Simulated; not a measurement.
# Collinear magnetic orders of SrFe2As2

Wanted: the moments of SrFe2As2 and the energy of each order that was tried.

Program: an electronic-structure code. Level of theory: PBEsol; plane-wave spin-polarised DFT, collinear, default PAW files, self-consistent single point. Results are calculated unless marked as measured.

**What experiment says.**

For SrFe2As2, orthorhombic (low temperature) (single crystal from earlier study), “Magnetic and lattice coupling in single-crystal SrFe2As2: A neutron scattering study” (2010, arxiv:1003.1571) quotes earlier work: moment (ordered AFM moment per Fe from neutron diffraction) 0.94 μB [literature value from another crystal with transition at 220 K; measurement temperature …].

## Step 1: Starting point

Symmetry: Fmmm, No. 69, orthorhombic system. The conventional cell has a = 5.518 Å, b = 5.578 Å, c = 12.296 Å, α = 90.00°, β = 90.00°, γ = 90.00°. Nearest to Sr lie 8 As at 3.24 to 3.27 Å. Nearest to Fe lie 4 As at 2.39 Å. As has 4 Fe at 2.39 Å and 4 Sr at 3.24 to 3.27 Å nearest. Farther neighbours are not listed.

Structure file:

```cif
data_structure
_symmetry_space_group_name_H-M 'P 1'
_symmetry_Int_Tables_number 1
_cell_length_a 6.7513
_cell_length_b 6.7388
_cell_length_c 3.9230
_cell_angle_alpha 73.269
_cell_angle_beta 72.919
_cell_angle_gamma 33.812
_cell_volume 94.62
loop_
_atom_site_label
_atom_site_type_symbol
_atom_site_fract_x
_atom_site_fract_y
_atom_site_fract_z
_atom_site_occupancy
Sr1 Sr 0.00000 0.00000 0.00000 1
Fe2 Fe 0.75000 0.75000 0.75000 1
Fe3 Fe 0.25000 0.25000 0.25000 1
As4 As 0.36120 0.36120 0.63880 1
As5 As 0.63880 0.63880 0.36120 1
```

## Step 2: Order 1, typed as ferro ++

The first start has every moment pointing the same way.

The input, input.yaml:

```yaml
crystal:
  lattice:
    - [0.0, 2.78915, 6.14825]
    - [2.75875, 0.0, 6.14825]
    - [2.75875, 2.78915, 0.0]
  atoms:
    - { symbol: Sr, position: [0.0, 0.0, 0.0] }
    - { symbol: Fe, position: [0.75, 0.75, 0.75], spin: 2.8 }
    - { symbol: Fe, position: [0.25, 0.25, 0.25], spin: 2.8 }
    - { symbol: As, position: [0.3612, 0.3612, 0.6388] }
    - { symbol: As, position: [0.6388, 0.6388, 0.3612] }
magnetization:
  spin_polarized: true
kpoints:
  mp_grid: { grid: [10, 10, 10] }
hamiltonian:
  xc: pbesol
scf:
  occupations: { method: fermi_dirac, width: 0.1 }
  lower_state_search: "off"
checkpoint:
  write: ground.run
  compress: false
  write_wavefunctions: false
  write_every: 100000
output:
  write_density: true
  write_potential: true
  elf: true
  volumetric_format: npy
```

On the command line:

```console
> dft run input.yaml --threads 4 --pin off --max-ram 15360MiB --backend cpu --events-out ev --progress --plain --runs-dir out
```

Numbers of over 12 decimals in the logs are rounded to 6 here.

Output:

```text
Engine: dft, aarch64-unknown-linux-gnu
Pseudopotentials: kind: paw
Pseudopotential: Sr, paw, valence charge 10, recommended cutoff 420 eV (normal), Sr.paw
Pseudopotential: Fe, paw, valence charge 16, recommended cutoff 420 eV (normal), Fe.paw
Pseudopotential: As, paw, valence charge 15, recommended cutoff 420 eV (normal), As.paw
Functional definition: PBEsol
  exchange = pbesol_x
  correlation = pbesol_c
Crystal: 5 atoms, lattice volume = 94.616 Å³
Basis set: ecut = 420 eV, 1889 PW (Γ)
Bands: 47, of which v1, the nominal top of the filled ones, is band 36 counted from 1 (35 counted from 0)
Symmetry: 8 space group operations
Space group: Fmmm (ITA 69), of the structure as read, at distance tolerance 4.6e-5 Å
Magnetic group: BNS 69.521 (UNI 619), of the structure as read, at distance tolerance 4.6e-5 Å
k-points: 171 of 1000
Non-local potential: Sr, projectors of the file, l = 0: 3, l = 1: 2, l = 2: 2
Non-local potential: Fe, projectors of the file, l = 0: 3, l = 1: 2, l = 2: 3, l = 3: 1
Non-local potential: As, projectors of the file, l = 0: 2, l = 1: 2, l = 2: 3, l = 3: 1
PAW form: soft (Blöchl's): semilocal exchange-correlation on the pseudo side does not see the compensation charge
PAW frozen core: Sr, regenerated for the run's functional, and the local potential with it (the file was generated under x = pbe(κ = 0.804, μ = 0.219515), c = pbe(β = 0.066725))
PAW frozen core: Fe, regenerated for the run's functional, and the local potential with it (the file was generated under x = pbe(κ = 0.804, μ = 0.219515), c = pbe(β = 0.066725))
PAW frozen core: As, regenerated for the run's functional, and the local potential with it (the file was generated under x = pbe(κ = 0.804, μ = 0.219515), c = pbe(β = 0.066725))
PAW one-centre angular grid: Sr, 110 points (default); XC on 64 Gauss nodes
PAW one-centre angular grid: Fe, 590 points (default); XC on 64 Gauss nodes
PAW one-centre angular grid: As, 590 points (default); XC on 64 Gauss nodes
Initial density: superposition of atomic densities (chi_scale 0.1, normalization cell, long waves kept (reshape's long-wave potential 0.03 eV rms))
Starting moments: Σ|m| = 5.6 μB on 2 of 5 sites
Initial wavefunctions: pseudopotential atomic-orbital guess
Functional: x = pbesol(κ = 0.804, μ = 0.123457), c = pbesol(β = 0.046)
SCF iter   1: F=—  HF=-22019.725411 eV  |F-HF|=—  |Δ(HF+E_count)|=         —  Δρ=8.30e-2 (↑2.57e-2 ↓8.30e-2)  dr2=1.10e1  dr2_m=1.67e0  M=3.480 μB ∫|m|=3.875 μB  β_m=0.30  ethr=3.10e-3  ⟨swp⟩=7.3  Hψ=69286  notcnv=0  defer=37
preconditioner: auto → Kerker (q_TF=auto, 2.607 Å⁻¹)  [metal: Δε(μ)=0.001 eV  Ē_g=9.709 eV  σ=0.100 eV  W_gap=0.00  n_scr=32 (ndim 8)  ℏωp=22.3 eV  f_vac=0.000  D(μ)=6.02/eV (n_scr^D=62)]
spin=Collinear: Kerker preconditioning applied to the charge; magnetization (m = ρ↑ − ρ↓) channel mixes plain (no charge-response kernel on spin).
SCF iter   2: F=—  HF=-22018.997703 eV  |F-HF|=—  |Δ(HF+E_count)|=   7.28e-1  Δρ=4.31e-2 (↑4.31e-2 ↓2.27e-2)  dr2=2.92e0  dr2_m=1.88e-1  M=4.330 μB ∫|m|=4.630 μB  β_m=0.30  ethr=3.10e-3  ⟨swp⟩=3.2  Hψ=32542  notcnv=0  defer=521
SCF iter   3: F=—  HF=-22018.745044 eV  |F-HF|=—  |Δ(HF+E_count)|=   2.53e-1  Δρ=2.18e-2 (↑2.18e-2 ↓2.11e-2)  dr2=9.78e-1  dr2_m=2.48e-1  M=3.964 μB ∫|m|=4.322 μB  β_m=0.30  ethr=3.10e-3  ⟨swp⟩=2.1  Hψ=23854  notcnv=0  defer=480
SCF iter   4: F=—  HF=-22018.457123 eV  |F-HF|=—  |Δ(HF+E_count)|=   2.88e-1  Δρ=9.42e-3 (↑9.33e-3 ↓9.42e-3)  dr2=3.16e-2  dr2_m=6.69e-2  M=4.093 μB ∫|m|=4.427 μB  β_m=1.00  ethr=1.36e-3  ⟨swp⟩=3.4  Hψ=27714  notcnv=0  defer=475
SCF iter   5: F=—  HF=-22018.487193 eV  |F-HF|=—  |Δ(HF+E_count)|=   3.01e-2  Δρ=3.81e-3 (↑3.81e-3 ↓2.91e-3)  dr2=2.04e-2  dr2_m=4.74e-3  M=3.996 μB ∫|m|=4.388 μB  β_m=0.30  ethr=4.39e-5  ⟨swp⟩=2.0  Hψ=31780  notcnv=0  defer=470
SCF iter   6: F=—  HF=-22018.488769 eV  |F-HF|=—  |Δ(HF+E_count)|=   1.58e-3  Δρ=4.63e-3 (↑3.74e-3 ↓4.63e-3)  dr2=2.65e-3  dr2_m=1.47e-2  M=3.903 μB ∫|m|=4.305 μB  β_m=0.30  ethr=2.84e-5  ⟨swp⟩=2.0  Hψ=28284  notcnv=0  defer=471
Mixer restart at iter 6: flushing history
spin-set hold released at iteration 6 (site moments contracting): the magnetisation degrees of freedom join the quasi-Newton model from the next iteration; the mixer history was flushed
SCF iter   7: F=—  HF=-22018.488358 eV  |F-HF|=—  |Δ(HF+E_count)|=   4.11e-4  Δρ=5.21e-3 (↑4.12e-3 ↓5.21e-3)  dr2=3.65e-3  dr2_m=1.84e-2  M=3.845 μB ∫|m|=4.251 μB  β_m=0.59  ethr=3.69e-6  ⟨swp⟩=2.0  Hψ=24157  notcnv=0  defer=470
SCF iter   8: F=—  HF=-22018.499087 eV  |F-HF|=—  |Δ(HF+E_count)|=   1.07e-2  Δρ=6.19e-3 (↑6.19e-3 ↓4.30e-3)  dr2=2.55e-3  dr2_m=2.34e-2  M=3.638 μB ∫|m|=4.054 μB  β_m=0.82  ethr=3.69e-6  ⟨swp⟩=2.0  Hψ=27746  notcnv=0  defer=470
SCF iter   9: F=—  HF=-22018.510543 eV  |F-HF|=—  |Δ(HF+E_count)|=   1.15e-2  Δρ=8.90e-3 (↑3.14e-3 ↓8.90e-3)  dr2=4.66e-2  dr2_m=3.05e-2  M=3.400 μB ∫|m|=3.833 μB  β_m=0.19  ethr=3.54e-6  ⟨swp⟩=2.2  Hψ=30703  notcnv=0  defer=470
[...]
SCF iter  29: F=—  HF=-22018.609053 eV  |F-HF|=—  |Δ(HF+E_count)|=   2.26e-3  Δρ=9.49e-4 (↑9.49e-4 ↓8.59e-4)  dr2=1.65e-4  dr2_m=6.60e-4  M=1.345 μB ∫|m|=1.605 μB  β_m=0.36  ethr=2.41e-6  ⟨swp⟩=2.0  Hψ=20644  notcnv=0  defer=496
SCF iter  30: F=—  HF=-22018.606874 eV  |F-HF|=—  |Δ(HF+E_count)|=   2.18e-3  Δρ=2.75e-3 (↑2.75e-3 ↓2.27e-3)  dr2=7.50e-4  dr2_m=4.66e-3  M=1.087 μB ∫|m|=1.283 μB  β_m=0.53  ethr=2.29e-7  ⟨swp⟩=3.1  Hψ=33133  notcnv=0  defer=496
SCF iter  31: F=—  HF=-22018.608242 eV  |F-HF|=—  |Δ(HF+E_count)|=   1.37e-3  Δρ=1.78e-3 (↑1.78e-3 ↓1.53e-3)  dr2=2.54e-4  dr2_m=2.08e-3  M=1.147 μB ∫|m|=1.357 μB  β_m=0.77  ethr=2.29e-7  ⟨swp⟩=2.0  Hψ=25199  notcnv=0  defer=496
SCF iter  32: F=—  HF=-22018.609403 eV  |F-HF|=—  |Δ(HF+E_count)|=   1.16e-3  Δρ=1.08e-4 (↑8.99e-5 ↓1.08e-4)  dr2=1.14e-5  dr2_m=7.10e-6  M=1.262 μB ∫|m|=1.500 μB  β_m=0.88  ethr=2.29e-7  ⟨swp⟩=2.9  Hψ=30068  notcnv=0  defer=496
SCF iter  33: F=—  HF=-22018.609415 eV  |F-HF|=—  |Δ(HF+E_count)|=   1.16e-5  Δρ=4.97e-5 (↑4.97e-5 ↓3.44e-5)  dr2=4.41e-6  dr2_m=1.17e-6  M=1.268 μB ∫|m|=1.508 μB  β_m=0.94  ethr=1.58e-8  ⟨swp⟩=2.8  Hψ=27828  notcnv=0  defer=496
SCF iter  34: F=—  HF=-22018.609417 eV  |F-HF|=—  |Δ(HF+E_count)|=   1.69e-6  Δρ=3.09e-5 (↑3.09e-5 ↓2.62e-5)  dr2=3.10e-6  dr2_m=1.09e-7  M=1.271 μB ∫|m|=1.512 μB  β_m=0.80  ethr=6.12e-9  ⟨swp⟩=2.0  Hψ=25096  notcnv=0  defer=496
SCF iter  35: F=—  HF=-22018.609416 eV  |F-HF|=—  |Δ(HF+E_count)|=   1.99e-7  Δρ=1.87e-5 (↑8.95e-6 ↓1.87e-5)  dr2=7.22e-7  dr2_m=2.42e-8  M=1.273 μB ∫|m|=1.514 μB  β_m=0.87  ethr=4.30e-9  ⟨swp⟩=2.0  Hψ=25020  notcnv=0  defer=496
iter 36 did not close the SCF: its close was put off for a magnetic moment that had not settled (scf_convergence_deferred on its scf_iter line)
SCF iter  36: F=-22018.609416 eV  HF=-22018.609416 eV  |F-HF|=5.65e-8  |Δ(HF+E_count)|=   5.26e-8  Δρ=5.49e-6 (↑5.11e-6 ↓5.49e-6)  dr2=5.83e-8  dr2_m=4.86e-9  M=1.274 μB ∫|m|=1.514 μB  β_m=0.76  ethr=1.39e-10  ⟨swp⟩=9.1  Hψ=54450  notcnv=0
SCF iter  37: F=-22018.609416 eV  HF=-22018.609416 eV  |F-HF|=3.99e-9  |Δ(HF+E_count)|=   5.86e-9  Δρ=1.71e-6 (↑1.71e-6 ↓1.52e-6)  dr2=6.67e-9  dr2_m=7.48e-10  M=1.273 μB ∫|m|=1.514 μB  ethr=8.09e-11  ⟨swp⟩=1.6  Hψ=35923  notcnv=0
SCF 1 converged in 37 iterations: F = -22018.609416 eV  dr2 = 6.67e-9
  greatest PAW one-centre occupation: 1.001 electrons in one spin orbital (limit 2), on the Fe atom at site 2 (counted from 0), in its partial waves of l = 1
SCF converged after 37 iterations
Magnetization: 1.2734 μB (36.6367 up, 35.3633 down)
Absolute magnetization: 1.5128 μB (∫|ρ↑−ρ↓|, with the PAW one-centre terms)
Spin contamination: 0.0328 ħ² per cell (⟨S²⟩ above its minimum at these occupations)
Per-site moments (μB) at R_I (Å): [(0.00352085, 1.338161), (0.656168, 0.986317), (0.656168, 0.986317), (-0.031904, 0.986317), (-0.031904, 0.986317)]
Free energy (F): -22018.609416 eV
Harris-Foulkes:  -22018.609416 eV  (|F-HF|=3.99e-9)
Internal energy: -22018.445617 eV  (E = F + TS)
E sigma→0 (E₀):  -22018.527517 eV
Entropy (-TS):   -0.163799 eV (-32.760 meV/atom)
Fermi energy:    12.358700 eV
--- Per-component energies (eV) ---
  E_band       = -1072.203715
  E_kinetic    = 1158.209387
  E_local      = -10935.412903  (includes V_loc(G=0)·N_el)
  E_nonlocal   = -692.299347
  E_hartree    = 5099.774138
  E_xc         = -563.814941
  E_vxc        = -623.755806  (∫ρ·V_xc dr)
  E_paw        = -8902.369255  (= ΣΔE_a)
  E_vpaw       = -178.502403  (= ΣTr[D̂ρ^β])
  E_aug_tail   = 0.001657  (compensation charges beyond the density's cutoff)
  E_ewald      = -7184.959961
  E_core_change = 2.425608  (= ΣΔE_core)
  E_smearing   = -0.163799  (= −TS)
  E_closure    = -0.000000  (closes the sum)
  Σ components = -22018.609416   (vs F -22018.609416, Δ=0.00e0)
--- Band table (eV; the first three rows and the last of 342) ---
  k-point 0 ↑: bands = [... 32 lower, 11.3841, 11.9306, 12.0067, 12.0345, 12.7009, 13.0761, 14.3592, 14.3993, ... 7 higher]
  k-point 1 ↑: bands = [... 32 lower, 11.3622, 11.8759, 11.9174, 11.9594, 12.7654, 12.8981, 14.1333, 14.2377, ... 7 higher]
  k-point 2 ↑: bands = [... 32 lower, 11.3442, 11.7149, 11.7494, 11.7821, 12.5180, 12.9457, 13.9461, 14.3273, ... 7 higher]
  k-point 170 ↓: bands = [... 32 lower, 11.6317, 12.6303, 12.7176, 12.7529, 12.7763, 13.1819, 13.9108, 14.7553, ... 7 higher]
```

The job ended after 74 s (4 threads of Arm Neoverse V2, shared host; peak memory 1.2 GiB; 4.8 min of CPU time).

Reading the cycles: dr2 is the Hartree energy of the density residual (eV), the measure of convergence; HF is the Harris–Foulkes estimate of the energy, which meets the free energy F at convergence.

Site moment by atom:

```csv
atom,site moment (μB)
Sr1,0.004
Fe2,0.656
Fe3,0.656
As4,-0.032
As5,-0.032
```

The run ends ferromagnetic, with moments up to 0.656 μB.

Spin density in the ac plane of the conventional cell at fractional y = 0.000, with atoms of Sr and As within 0.2 Å of it.

Values in units of 1e-2 e/Å³, 24 rows by 15 columns, each cell a mean:
```
 0.0  0.0  0.0  0.0  0.0 -0.1 -0.2 -0.2 -0.2 -0.1  0.0  0.0  0.0  0.0  0.0
-0.2 -0.1  0.0  0.0 -0.1 -0.2 -0.3 -0.4 -0.4 -0.3 -0.2 -0.1  0.0 -0.1 -0.1
-0.2 -0.2 -0.1 -0.1 -0.3 -0.5 -0.3  0.0 -0.1 -0.5 -0.4 -0.2 -0.1 -0.2 -0.2
-0.3 -0.2 -0.1 -0.2 -0.5 -0.9 -0.5  0.3 -0.1 -0.8 -0.7 -0.3 -0.1 -0.2 -0.3
-0.3 -0.2 -0.1 -0.1 -0.4 -0.8 -1.0 -0.9 -1.0 -0.9 -0.5 -0.2 -0.1 -0.1 -0.3
-0.4 -0.3 -0.1 -0.1 -0.1 -0.3 -0.5 -0.7 -0.6 -0.4 -0.2 -0.1 -0.1 -0.2 -0.3
-0.8 -0.7 -0.4 -0.2 -0.1 -0.1 -0.2 -0.3 -0.3 -0.1  0.0 -0.1 -0.3 -0.6 -0.8
-0.6 -1.0 -0.9 -0.4 -0.1 -0.1 -0.2 -0.3 -0.3 -0.2 -0.1 -0.3 -0.7 -1.0 -0.8
 0.5 -0.4 -0.8 -0.4 -0.2 -0.1 -0.2 -0.3 -0.2 -0.2 -0.2 -0.3 -0.7 -0.7  0.1
-0.2 -0.4 -0.4 -0.2 -0.1 -0.1 -0.2 -0.2 -0.2 -0.1 -0.1 -0.2 -0.3 -0.5 -0.3
-0.3 -0.3 -0.2 -0.1  0.0  0.0  0.0 -0.1 -0.1  0.0  0.0  0.0 -0.1 -0.2 -0.3
-0.2 -0.1  0.0  0.0  0.0  0.0  0.0  0.0  0.0  0.0  0.0  0.0  0.0 -0.1 -0.2
-0.2 -0.1 -0.1  0.0  0.0  0.0  0.0  0.0  0.0  0.0  0.0  0.0  0.0 -0.1 -0.2
-0.4 -0.3 -0.2 -0.1  0.0  0.0 -0.1 -0.2 -0.1 -0.1  0.0 -0.1 -0.2 -0.3 -0.4
 0.0 -0.4 -0.5 -0.3 -0.1 -0.1 -0.2 -0.2 -0.2 -0.1 -0.1 -0.2 -0.4 -0.5 -0.1
 0.3 -0.5 -0.9 -0.5 -0.2 -0.1 -0.2 -0.3 -0.3 -0.2 -0.1 -0.3 -0.7 -0.8  0.0
-0.9 -1.0 -0.7 -0.3 -0.1 -0.1 -0.2 -0.3 -0.3 -0.1 -0.1 -0.2 -0.6 -0.9 -1.0
-0.6 -0.5 -0.3 -0.1 -0.1 -0.1 -0.3 -0.4 -0.3 -0.2 -0.1 -0.1 -0.2 -0.4 -0.6
-0.3 -0.2 -0.1 -0.1 -0.2 -0.4 -0.7 -0.8 -0.8 -0.5 -0.3 -0.1  0.0 -0.1 -0.3
-0.3 -0.2 -0.1 -0.2 -0.4 -0.9 -1.0 -0.6 -0.8 -1.0 -0.6 -0.2 -0.1 -0.2 -0.3
-0.3 -0.2 -0.1 -0.2 -0.5 -0.8 -0.3  0.5  0.1 -0.7 -0.6 -0.3 -0.2 -0.2 -0.3
-0.2 -0.2 -0.1 -0.1 -0.2 -0.4 -0.4 -0.2 -0.3 -0.5 -0.3 -0.2 -0.1 -0.1 -0.2
-0.1  0.0  0.0  0.0 -0.1 -0.2 -0.3 -0.3 -0.3 -0.2 -0.1  0.0  0.0  0.0 -0.1
 0.0  0.0  0.0  0.0  0.0  0.0 -0.1 -0.2 -0.2 -0.1  0.0  0.0  0.0  0.0  0.0
```
Columns run along a (5.5 Å), rows up along c (12.3 Å), edges of the conventional cell, whose origin can differ from the input's. Atoms in or near the plane, at fractional coordinates: Sr at (0.00, 0.00), Sr at (0.50, 0.50), As at (0.00, 0.36), As at (0.50, 0.86), As at (0.50, 0.14), As at (0.00, 0.64).

Valence density in the ac plane of the conventional cell at fractional y = 0.000, with atoms of Sr and As within 0.2 Å of it. It is the smooth field of the valence electrons, not physical close to the nuclei.

Ten steps, logarithmic in the rise over the least value, from '0' (0 e/Å³) to '9' (25 e/Å³), each cell a mean:
```
543100010000245
321001233110023
000012687410000
000013798521000
000012354211000
000111111111100
211110000001112
752100000001136
973100000001259
752100011000136
211002344210012
000013545420000
100013445420000
321001233200113
862100000000147
973100000001258
532100000001124
111110000011111
000111122111000
000012576311000
000013799520000
100012576310001
432001122100134
453100000000245
```
Columns run along a (5.5 Å), rows up along c (12.3 Å), edges of the conventional cell, whose origin can differ from the input's. Atoms in or near the plane, at fractional coordinates: Sr at (0.00, 0.00), Sr at (0.50, 0.50), As at (0.00, 0.36), As at (0.50, 0.86), As at (0.50, 0.14), As at (0.00, 0.64).

ELF in the ac plane of the conventional cell at fractional y = 0.000, with atoms of Sr and As within 0.2 Å of it. It is the smooth field of the valence electrons, not physical close to the nuclei.

Values, 24 rows by 15 columns, each cell a mean:
```
0.51 0.78 0.73 0.22 0.13 0.34 0.47 0.51 0.49 0.42 0.22 0.12 0.52 0.81 0.62
0.75 0.63 0.31 0.12 0.40 0.66 0.69 0.67 0.68 0.68 0.54 0.21 0.19 0.51 0.71
0.17 0.11 0.10 0.30 0.60 0.65 0.49 0.31 0.38 0.60 0.64 0.44 0.16 0.10 0.15
0.09 0.13 0.22 0.41 0.59 0.60 0.37 0.22 0.26 0.53 0.62 0.51 0.29 0.16 0.10
0.18 0.21 0.27 0.36 0.50 0.57 0.53 0.44 0.49 0.57 0.55 0.42 0.30 0.23 0.19
0.31 0.31 0.32 0.34 0.37 0.42 0.45 0.45 0.45 0.44 0.39 0.35 0.33 0.31 0.31
0.49 0.50 0.47 0.40 0.34 0.29 0.27 0.26 0.26 0.28 0.31 0.37 0.44 0.50 0.50
0.36 0.50 0.59 0.53 0.37 0.26 0.19 0.15 0.17 0.22 0.31 0.46 0.58 0.57 0.41
0.21 0.38 0.61 0.60 0.38 0.18 0.09 0.07 0.08 0.13 0.27 0.53 0.63 0.51 0.23
0.45 0.59 0.67 0.55 0.21 0.11 0.24 0.35 0.31 0.16 0.13 0.40 0.64 0.64 0.50
0.68 0.67 0.58 0.27 0.13 0.50 0.78 0.79 0.79 0.66 0.27 0.16 0.46 0.65 0.68
0.38 0.34 0.23 0.09 0.31 0.79 0.71 0.28 0.49 0.82 0.57 0.10 0.16 0.31 0.37
0.51 0.47 0.33 0.12 0.26 0.74 0.76 0.49 0.65 0.82 0.49 0.10 0.23 0.42 0.50
0.67 0.69 0.65 0.37 0.13 0.34 0.64 0.75 0.71 0.49 0.16 0.22 0.56 0.69 0.68
0.32 0.50 0.65 0.58 0.28 0.10 0.12 0.17 0.14 0.09 0.16 0.47 0.65 0.60 0.37
0.22 0.39 0.60 0.59 0.40 0.22 0.12 0.09 0.10 0.17 0.31 0.52 0.62 0.51 0.25
0.45 0.54 0.57 0.49 0.35 0.26 0.21 0.18 0.19 0.24 0.31 0.43 0.55 0.57 0.48
0.45 0.45 0.41 0.37 0.34 0.32 0.31 0.31 0.31 0.32 0.33 0.36 0.39 0.44 0.45
0.26 0.26 0.29 0.34 0.40 0.48 0.51 0.49 0.50 0.50 0.44 0.37 0.31 0.28 0.26
0.16 0.19 0.26 0.38 0.54 0.60 0.50 0.35 0.41 0.57 0.58 0.45 0.31 0.22 0.17
0.07 0.09 0.18 0.40 0.60 0.61 0.36 0.21 0.24 0.53 0.63 0.51 0.26 0.12 0.07
0.35 0.24 0.12 0.23 0.56 0.67 0.58 0.45 0.51 0.65 0.64 0.37 0.12 0.16 0.31
0.78 0.76 0.48 0.14 0.30 0.59 0.67 0.68 0.68 0.65 0.45 0.14 0.28 0.68 0.80
0.29 0.71 0.78 0.28 0.09 0.24 0.35 0.38 0.37 0.30 0.15 0.12 0.60 0.82 0.47
```
Columns run along a (5.5 Å), rows up along c (12.3 Å), edges of the conventional cell, whose origin can differ from the input's. Atoms in or near the plane, at fractional coordinates: Sr at (0.00, 0.00), Sr at (0.50, 0.50), As at (0.00, 0.36), As at (0.50, 0.86), As at (0.50, 0.14), As at (0.00, 0.64).

[end of part 1 of 2]

[Logs and program files are shortened in this print: banners, set-up blocks, solver, clock and traceback lines can be left out without a mark of their own.]

[Logs are printed without paths, hosts, clocks, repeated set-up lines and the standing remarks that a program may print on its own settings, such as how far it seeks lower states.]

[Hosts, paths, dates, database ids (printed as entryN), source tags and the programs' standing remarks are cut or masked in the printed files.]

[Where a cell is said to come from a database of computed structures, the database is the Materials Project.]
